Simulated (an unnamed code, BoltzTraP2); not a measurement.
# Strain and the band edges of SrO

Aim: how do the band edges of SrO move and split under small strains? The cell was relaxed beforehand at this level; its volume lies 6.0 % under that of the starting entry.

Calculated with the unnamed code; DFT LDA, scalar-relativistic, plane waves, PAW.

## (1) The structure

Symmetry: P6_3/mmc, No. 194, hexagonal system. Conventional cell: a = 4.189 Å, b = 4.189 Å, c = 5.050 Å, α = 90.00°, β = 90.00°, γ = 120.00°. Sr has 5 O at 2.42 to 2.52 Å nearest. Nearest to O lie 5 Sr at 2.42 to 2.52 Å. Farther neighbours and most contacts between anions are not listed.

## (2) Tight relaxation

The runs that follow take small differences, which need a base closer to rest than an ordinary relaxation gives.

input.yaml

```yaml
crystal:
  lattice:
    - [4.1893905097, 0.0, 0.0]
    - [-2.0946952549, 3.6281186078, 0.0]
    - [0.0, 0.0, 5.0496965389]
  atoms:
    - { symbol: Sr, position: [0.3333333333, 0.6666666667, 0.9374911962] }
    - { symbol: Sr, position: [0.6666666667, 0.3333333333, 0.4374911962] }
    - { symbol: O, position: [0.3333333333, 0.6666666667, 0.4375088038] }
    - { symbol: O, position: [0.6666666667, 0.3333333333, 0.9375088038] }
kpoints:
  mp_grid: { grid: [9, 9, 6] }
hamiltonian:
  xc: lda
scf:
  occupations: { method: fixed }
output:
  forces: true
  stress: true
  eigenvalues: true
relax:
  adjacent_minimum: "off"
  f_tol: 0.001
  max_steps: 60
  cell: { stress_tol: 0.01 }
```

Run with:

```console
$ dft run input.yaml --threads 2 --pin off --max-ram 5120MiB --backend cpu --events-out ev --progress --plain --runs-dir out
```

Numbers of over 12 decimals in the logs are rounded to 6 here.

Log:

```text
[...]
cell:  # Å, volume = 76.7434 Å³
    - [4.189188, 2.8866151038653475e-11, 0]
    - [-2.094594, 3.627943, 0]
    - [0, 0, 5.049527]
  atoms:
    - { symbol: Sr, position: [0.333333, 0.666667, 0.937500] }
    - { symbol: Sr, position: [0.666667, 0.333333, 0.437500] }
    - { symbol: O, position: [0.333333, 0.666667, 0.437500] }
    - { symbol: O, position: [0.666667, 0.333333, 0.937500] }
[key lines of the parts left out:]
SCF converged after 6 iterations
Free energy (F): -8005.283765 eV
Fermi energy:    6.142043 eV
P = ⅓ Tr σ = -0.0006 GPa (-0.006 kbar)
```

Elapsed: 4.4 s, on 2 threads of Intel Xeon 6975P-C (Granite Rapids), shared host; peak memory 0.42 GiB; 8.5 s of CPU time.

Little changed from the start: no atom moved by 0.005 Å and no cell edge by 0.1 %.

Numbers from this step:

```yaml
free_energy: -8005.2838 eV
pressure: -6.46e-4 GPa
energy_per_atom: -2001.3209 eV
volume_per_atom: 19.19 Å³
vbm_k: 0, 0, 0
cbm_k: 0, 0, 0
gap_on_the_ground_state_mesh: 2.637 eV
direct_gap_on_the_ground_state_mesh: 2.637 eV
```

## (3) Curvature at the band edges

Central differences along 13 directions give the curvature at each extremum. Two step lengths are used, which the caption names.

input.yaml

```yaml
crystal:
  lattice:
    - [4.1891878002, 0.0, 0.0]
    - [-2.0945939001, 3.6279430562, 0.0]
    - [0.0, 0.0, 5.0495273071]
  atoms:
    - { symbol: Sr, position: [0.3333333333, 0.6666666667, 0.9375] }
    - { symbol: Sr, position: [0.6666666667, 0.3333333333, 0.4375] }
    - { symbol: O, position: [0.3333333333, 0.6666666667, 0.4375] }
    - { symbol: O, position: [0.6666666667, 0.3333333333, 0.9375] }
kpoints:
  mp_grid: { grid: [9, 9, 6] }
hamiltonian:
  xc: lda
scf:
  occupations: { method: gaussian, width: 0.01 }
  n_extra_bands: 10
output:
  eigenvalues: true
  eigenstates:
    kpoints:
      - [0.0, 0.0, 0.0]
      - [0.00533384, -0.00266692, 0.0]
      - [0.0, 0.004619241, 0.0]
      - [0.0, 0.0, 0.006429258]
      - [0.003771594, 0.001380499, 0.0]
      - [0.003771594, -0.005152093, 0.0]
      - [0.003771594, -0.001885797, 0.004546172]
      - [0.003771594, -0.001885797, -0.004546172]
      [... 204 more points cut here ...]
checkpoint:
  read: start.run
  write: ck
  compress: false
  write_wavefunctions: false
  write_every: 100000
```

Log:

```text
[...]
Crystal: 4 atoms, lattice volume = 76.743 Å³
Basis set: ecut = 420 eV, 1475 PW (Γ)
Bands: 26, of which v1, the nominal top of the filled ones, is band 16 counted from 1 (15 counted from 0)
Symmetry: 24 space group operations
[...]
k-points: 48 of 486
[...]
--- Band table (eV; the first three rows and the last of 48) ---
  k-point 0: bands = [... 12 lower, 5.2264, 5.2264, 5.9477, 6.1420, 8.7792, 12.3208, 12.3208, 13.5232, ... 6 higher]
  k-point 1: bands = [... 12 lower, 5.1770, 5.1770, 5.6748, 5.7155, 9.0712, 12.6271, 12.6271, 12.7208, ... 6 higher]
  k-point 2: bands = [... 12 lower, 5.0496, 5.0656, 5.0656, 5.1282, 9.6907, 11.5437, 13.4083, 13.4083, ... 6 higher]
  k-point 47: bands = [... 12 lower, 5.2139, 5.2139, 5.8022, 5.8022, 10.4501, 10.4501, 13.8877, 13.8877, ... 6 higher]
[key lines of the parts left out:]
SCF converged after 3 iterations
Free energy (F): -8005.283765 eV
Fermi energy:    7.460641 eV
```

The job ended after 4.6 s (2 threads; peak memory 0.48 GiB; 8.9 s of CPU time).

This step gave:

* gap: 2.637 eV
* least direct gap at the extrema: 2.637 eV

Principal masses from central differences at 0.008 and 0.03 1/Å; none where several bands meet, where no mass tensor could be fitted or where the gap at the point is too small for a parabola. Band extrema:

| band | point | k1 | k2 | k3 | valleys in the zone | degeneracy | E - E_VBM (eV) | direct gap there (eV) | m1 (m_e) | m2 (m_e) | m3 (m_e) | DOS mass of one valley (m_e) | conductivity mass (m_e) | non-parabolicity (1/eV) |
| --- | --- | --- | --- | --- | --- | --- | --- | --- | --- | --- | --- | --- | --- | --- |
| conduction | Γ | 0 | 0 | 0 | 1 | 1 | 2.637 | 2.637 | 0.355 | 0.355 | 0.474 | 0.391 | 0.387 | - |
| conduction | K | 0.3333 | 0.3333 | 0 | 2 | 1 | 3.562 | 3.597 | 0.55 | 0.687 | 0.687 | 0.638 | 0.635 | - |
| valence | Γ | 0 | 0 | 0 | 1 | 1 | 0 | 2.637 | 0.314 | 3.92 | 3.92 | 1.69 | 0.813 | - |
| valence | K | 0.3333 | 0.3333 | 0 | 2 | 1 | -0.0346 | 3.597 | 1.61 | 1.61 | 1.81 | 1.67 | 1.67 | - |

The refined gap is 2.637 eV, within a few meV of the value on the ground-state mesh.

## (4) Strained cell: uniform, +0.5 %

Uniform scaling of the cell gives the volume potentials and the stiffness against it.

The cell differs from the one that the last finished run ended in (a 4.189 → 4.210 Å, b 4.189 → 4.210 Å, c 5.050 → 5.075 Å).

input.yaml

```yaml
crystal:
  lattice:
    - [4.2101337392, 0.0, 0.0]
    - [-2.1050668696, 3.6460827715, 0.0]
    - [0.0, 0.0, 5.0747749436]
  atoms:
    - { symbol: Sr, position: [0.3333333333, 0.6666666667, 0.9375] }
    - { symbol: Sr, position: [0.6666666667, 0.3333333333, 0.4375] }
    - { symbol: O, position: [0.3333333333, 0.6666666667, 0.4375] }
    - { symbol: O, position: [0.6666666667, 0.3333333333, 0.9375] }
kpoints:
  mp_grid: { grid: [6, 6, 4] }
hamiltonian:
  xc: lda
scf:
  occupations: { method: gaussian, width: 0.01 }
  n_extra_bands: 7
output:
  forces: true
  stress: true
  eigenvalues: true
  eigenstates: { kpoints: [[0.0, 0.0, 0.0], [0.0, 0.0, 0.0]] }
  write_potential: true
  volumetric_format: npy
```

Log:

```text
[...]
Crystal: 4 atoms, lattice volume = 77.900 Å³
Basis set: ecut = 420 eV, 1499 PW (Γ)
Bands: 23, of which v1, the nominal top of the filled ones, is band 16 counted from 1 (15 counted from 0)
Symmetry: 24 space group operations
[...]
k-points: 21 of 144
[...]
k-point 0: bands = [... 12 lower, 5.0929, 5.0929, 5.7720, 5.9978, 8.5905, 12.1441, 12.1441, 13.2937, ... 3 higher]
  k-point 1: bands = [... 12 lower, 4.9956, 4.9956, 5.2274, 5.2477, 9.1677, 11.9160, 12.7885, 12.7885, ... 3 higher]
  k-point 2: bands = [... 12 lower, 4.8479, 4.8479, 4.8479, 4.8479, 10.3200, 10.3200, 14.0239, 14.0239, ... 3 higher]
  k-point 20: bands = [... 12 lower, 5.0922, 5.0922, 5.6444, 5.6444, 10.2894, 10.2894, 13.6876, 13.6876, ... 3 higher]
[key lines of the parts left out:]
SCF converged after 6 iterations
Free energy (F): -8005.278671 eV
Fermi energy:    7.294165 eV
P = ⅓ Tr σ = -1.2106 GPa (-12.106 kbar)
```

Wall time 0.91 s (2 threads); peak memory 0.38 GiB.

A gap read on the k-mesh alone can miss the band edges.

From the run's Fermi level; bands 1 to 16 are filled. Levels at the listed points:

| k1 | k2 | k3 | band 14 (eV) | band 15 (eV) | band 16 (eV) | band 17 (eV) | band 18 (eV) | band 19 (eV) |
| --- | --- | --- | --- | --- | --- | --- | --- | --- |
| 0 | 0 | 0 | -2.201 | -1.522 | -1.296 | 1.296 | 4.85 | 4.85 |
| 0 | 0 | 0 | -2.201 | -1.522 | -1.296 | 1.296 | 4.85 | 4.85 |

The pressure is -1.21 GPa.

## (5) Strained cell: uniform, -0.5 %

The same strain reversed: the difference of the two runs gives the linear term.

The cell differs from the one that the last finished run ended in (a 4.210 → 4.168 Å, b 4.210 → 4.168 Å, c 5.075 → 5.024 Å).

Changes to input.yaml since step 4:

```diff
@@ -2,5 +2,5 @@
   lattice:
-    - [4.2101337392, 0.0, 0.0]
-    - [-2.1050668696, 3.6460827715, 0.0]
-    - [0.0, 0.0, 5.0747749436]
+    - [4.1682418612, 0.0, 0.0]
+    - [-2.0841209306, 3.6098033409, 0.0]
+    - [0.0, 0.0, 5.0242796705]
   atoms:
```

Log:

```text
[...]
Crystal: 4 atoms, lattice volume = 75.598 Å³
Basis set: ecut = 420 eV, 1463 PW (Γ)
Bands: 23, of which v1, the nominal top of the filled ones, is band 16 counted from 1 (15 counted from 0)
Symmetry: 24 space group operations
[...]
k-points: 21 of 144
[...]
k-point 0: bands = [... 12 lower, 5.3639, 5.3639, 6.1287, 6.2904, 8.9718, 12.5004, 12.5004, 13.7573, ... 3 higher]
  k-point 1: bands = [... 12 lower, 5.2568, 5.2568, 5.4919, 5.5648, 9.5462, 12.3374, 13.1713, 13.1713, ... 3 higher]
  k-point 2: bands = [... 12 lower, 5.0914, 5.0914, 5.0914, 5.0914, 10.7097, 10.7097, 14.4633, 14.4633, ... 3 higher]
  k-point 20: bands = [... 12 lower, 5.3394, 5.3394, 5.9654, 5.9654, 10.6141, 10.6141, 14.0911, 14.0911, ... 3 higher]
[key lines of the parts left out:]
SCF converged after 6 iterations
Free energy (F): -8005.278743 eV
Fermi energy:    7.631094 eV
P = ⅓ Tr σ = 1.3035 GPa (13.035 kbar)
```

Run time: 0.83 s. Hardware: 2 threads; peak memory 0.37 GiB.

From the run's Fermi level; bands 1 to 16 are filled. Levels at the listed points:

```
k1  k2  k3  band 14 (eV)  band 15 (eV)  band 16 (eV)  band 17 (eV)  band 18 (eV)  band 19 (eV)
 0   0   0        -2.267        -1.502        -1.341         1.341         4.869         4.869
 0   0   0        -2.267        -1.502        -1.341         1.341         4.869         4.869
```

The pressure is 1.30 GPa.

The run ends at a pressure of 1.30 GPa.

## (6) Strained cell: along x, +0.5 %

A stretch along x gives the potentials and stresses for that axis.

The cell differs from the one that the last finished run ended in (a 4.168 → 4.210 Å, b 4.168 → 4.194 Å, c 5.024 → 5.050 Å).

Changes to input.yaml since step 5:

```diff
@@ -2,5 +2,5 @@
   lattice:
-    - [4.1682418612, 0.0, 0.0]
-    - [-2.0841209306, 3.6098033409, 0.0]
-    - [0.0, 0.0, 5.0242796705]
+    - [4.2101337392, 0.0, 0.0]
+    - [-2.1050668696, 3.6279430562, 0.0]
+    - [0.0, 0.0, 5.0495273071]
   atoms:
@@ -24 +24,5 @@
   volumetric_format: npy
+relax:
+  adjacent_minimum: "off"
+  f_tol: 0.002
+  max_steps: 30
```

Log:

```text
[...]
--- Relaxed structure (4 steps of the walk, 3 accepted, 0 SCFs on fresh bases) ---
  F+E_penalty+E_count = -8005.28253828 eV   max|allowed force component| = 2.911e-4 eV/Å
  atoms:
    - { symbol: Sr, position: [0.332881, 0.665762, 0.937500] }
    - { symbol: Sr, position: [0.667119, 0.334238, 0.4375] }
    - { symbol: O, position: [0.333111, 0.666222, 0.4375] }
    - { symbol: O, position: [0.666889, 0.333778, 0.937500] }
[key lines of the parts left out:]
SCF converged after 5 iterations
Free energy (F): -8005.282538 eV
Fermi energy:    7.407243 eV
P = ⅓ Tr σ = -0.3941 GPa (-3.941 kbar)
```

Elapsed: 4.4 s, on 2 threads; peak memory 0.41 GiB; 8.3 s of CPU time.

Hardly anything moved in the relaxation; the energy changed by under 0.2 meV an atom.

From the run's Fermi level; bands 1 to 16 are filled. Levels at the listed points:

| k1 | k2 | k3 | band 14 (eV) | band 15 (eV) | band 16 (eV) | band 17 (eV) | band 18 (eV) | band 19 (eV) |
| --- | --- | --- | --- | --- | --- | --- | --- | --- |
| 0 | 0 | 0 | -2.223 | -1.507 | -1.306 | 1.306 | 4.83 | 4.866 |
| 0 | 0 | 0 | -2.223 | -1.507 | -1.306 | 1.306 | 4.83 | 4.866 |

## (7) Strained cell: along x, -0.5 %

The opposite sign, so that central differences cancel the even orders.

The cell differs from the one that the last finished run ended in (a 4.210 → 4.168 Å, b 4.194 → 4.184 Å, γ 120.1 → 119.9°).

Changes to input.yaml since step 6:

```diff
@@ -2,4 +2,4 @@
   lattice:
-    - [4.2101337392, 0.0, 0.0]
-    - [-2.1050668696, 3.6279430562, 0.0]
+    - [4.1682418612, 0.0, 0.0]
+    - [-2.0841209306, 3.6279430562, 0.0]
     - [0.0, 0.0, 5.0495273071]
```

Log:

```text
[...]
Crystal: 4 atoms, lattice volume = 76.360 Å³
Basis set: ecut = 420 eV, 1467 PW (Γ)
Bands: 23, of which v1, the nominal top of the filled ones, is band 16 counted from 1 (15 counted from 0)
Symmetry: 8 space group operations
[...]
k-points: 39 of 144
[...]
--- Relaxed structure (4 steps of the walk, 3 accepted, 0 SCFs on fresh bases) ---
  F+E_penalty+E_count = -8005.28259417 eV   max|allowed force component| = 2.977e-4 eV/Å
  atoms:
    - { symbol: Sr, position: [0.333789, 0.667579, 0.937500] }
    - { symbol: Sr, position: [0.666211, 0.332421, 0.4375] }
    - { symbol: O, position: [0.333561, 0.667122, 0.4375] }
    - { symbol: O, position: [0.666439, 0.332878, 0.937500] }
[key lines of the parts left out:]
SCF converged after 5 iterations
Free energy (F): -8005.282594 eV
Fermi energy:    7.515067 eV
P = ⅓ Tr σ = 0.4097 GPa (4.097 kbar)
```

It took 4 s on 2 threads; peak memory 0.41 GiB; 7.7 s of CPU time.

Hardly anything moved in the relaxation; the energy changed by under 0.2 meV an atom.

From the run's Fermi level; bands 1 to 16 are filled. Levels at the listed points:

| k1 | k2 | k3 | band 14 (eV) | band 15 (eV) | band 16 (eV) | band 17 (eV) | band 18 (eV) | band 19 (eV) |
| --- | --- | --- | --- | --- | --- | --- | --- | --- |
| 0 | 0 | 0 | -2.244 | -1.519 | -1.331 | 1.331 | 4.853 | 4.89 |
| 0 | 0 | 0 | -2.244 | -1.519 | -1.331 | 1.331 | 4.853 | 4.89 |

## (8) Strained cell: along z, +0.5 %

A stretch along z gives the potentials and stresses for that axis.

The cell differs from the one that the last finished run ended in (a 4.168 → 4.189 Å, c 5.050 → 5.075 Å; other edges change by under 0.2 %).

input.yaml, the sections that differ from step 7:

```yaml
crystal:
  lattice:
    - [4.1891878002, 0.0, 0.0]
    - [-2.0945939001, 3.6279430562, 0.0]
    - [0.0, 0.0, 5.0747749436]
  atoms:
    - { symbol: Sr, position: [0.3333333333, 0.6666666667, 0.9375] }
    - { symbol: Sr, position: [0.6666666667, 0.3333333333, 0.4375] }
    - { symbol: O, position: [0.3333333333, 0.6666666667, 0.4375] }
    - { symbol: O, position: [0.6666666667, 0.3333333333, 0.9375] }
# kpoints, hamiltonian, scf, output: as in step 7
# relax: removed
```

Log:

```text
[...]
Crystal: 4 atoms, lattice volume = 77.127 Å³
Basis set: ecut = 420 eV, 1487 PW (Γ)
Bands: 23, of which v1, the nominal top of the filled ones, is band 16 counted from 1 (15 counted from 0)
Symmetry: 24 space group operations
[...]
k-points: 21 of 144
[...]
k-point 0: bands = [... 12 lower, 5.1781, 5.1781, 5.8666, 6.0801, 8.7212, 12.2740, 12.2740, 13.4294, ... 3 higher]
  k-point 1: bands = [... 12 lower, 5.0800, 5.0800, 5.3115, 5.3423, 9.3015, 12.0530, 12.9191, 12.9191, ... 3 higher]
  k-point 2: bands = [... 12 lower, 4.9290, 4.9290, 4.9290, 4.9290, 10.4567, 10.4567, 14.1674, 14.1674, ... 3 higher]
  k-point 20: bands = [... 12 lower, 5.1762, 5.1762, 5.7620, 5.7620, 10.3891, 10.3891, 13.8023, 13.8023, ... 3 higher]
[key lines of the parts left out:]
SCF converged after 6 iterations
Free energy (F): -8005.281948 eV
Fermi energy:    7.400653 eV
P = ⅓ Tr σ = -0.4394 GPa (-4.394 kbar)
```

Wall time 0.82 s (2 threads); peak memory 0.37 GiB; 1.5 s of CPU time.

[end of part 1 of 2]

[Launcher and loader lines and one remark on files are left out of these logs.]

[Logs are printed without paths, hosts, clocks, repeated set-up lines and the standing remarks that a program may print on its own settings, such as how far it seeks lower states.]

[Hosts, paths, dates, database ids (printed as entryN), source tags and the programs' standing remarks are cut or masked in the printed files.]
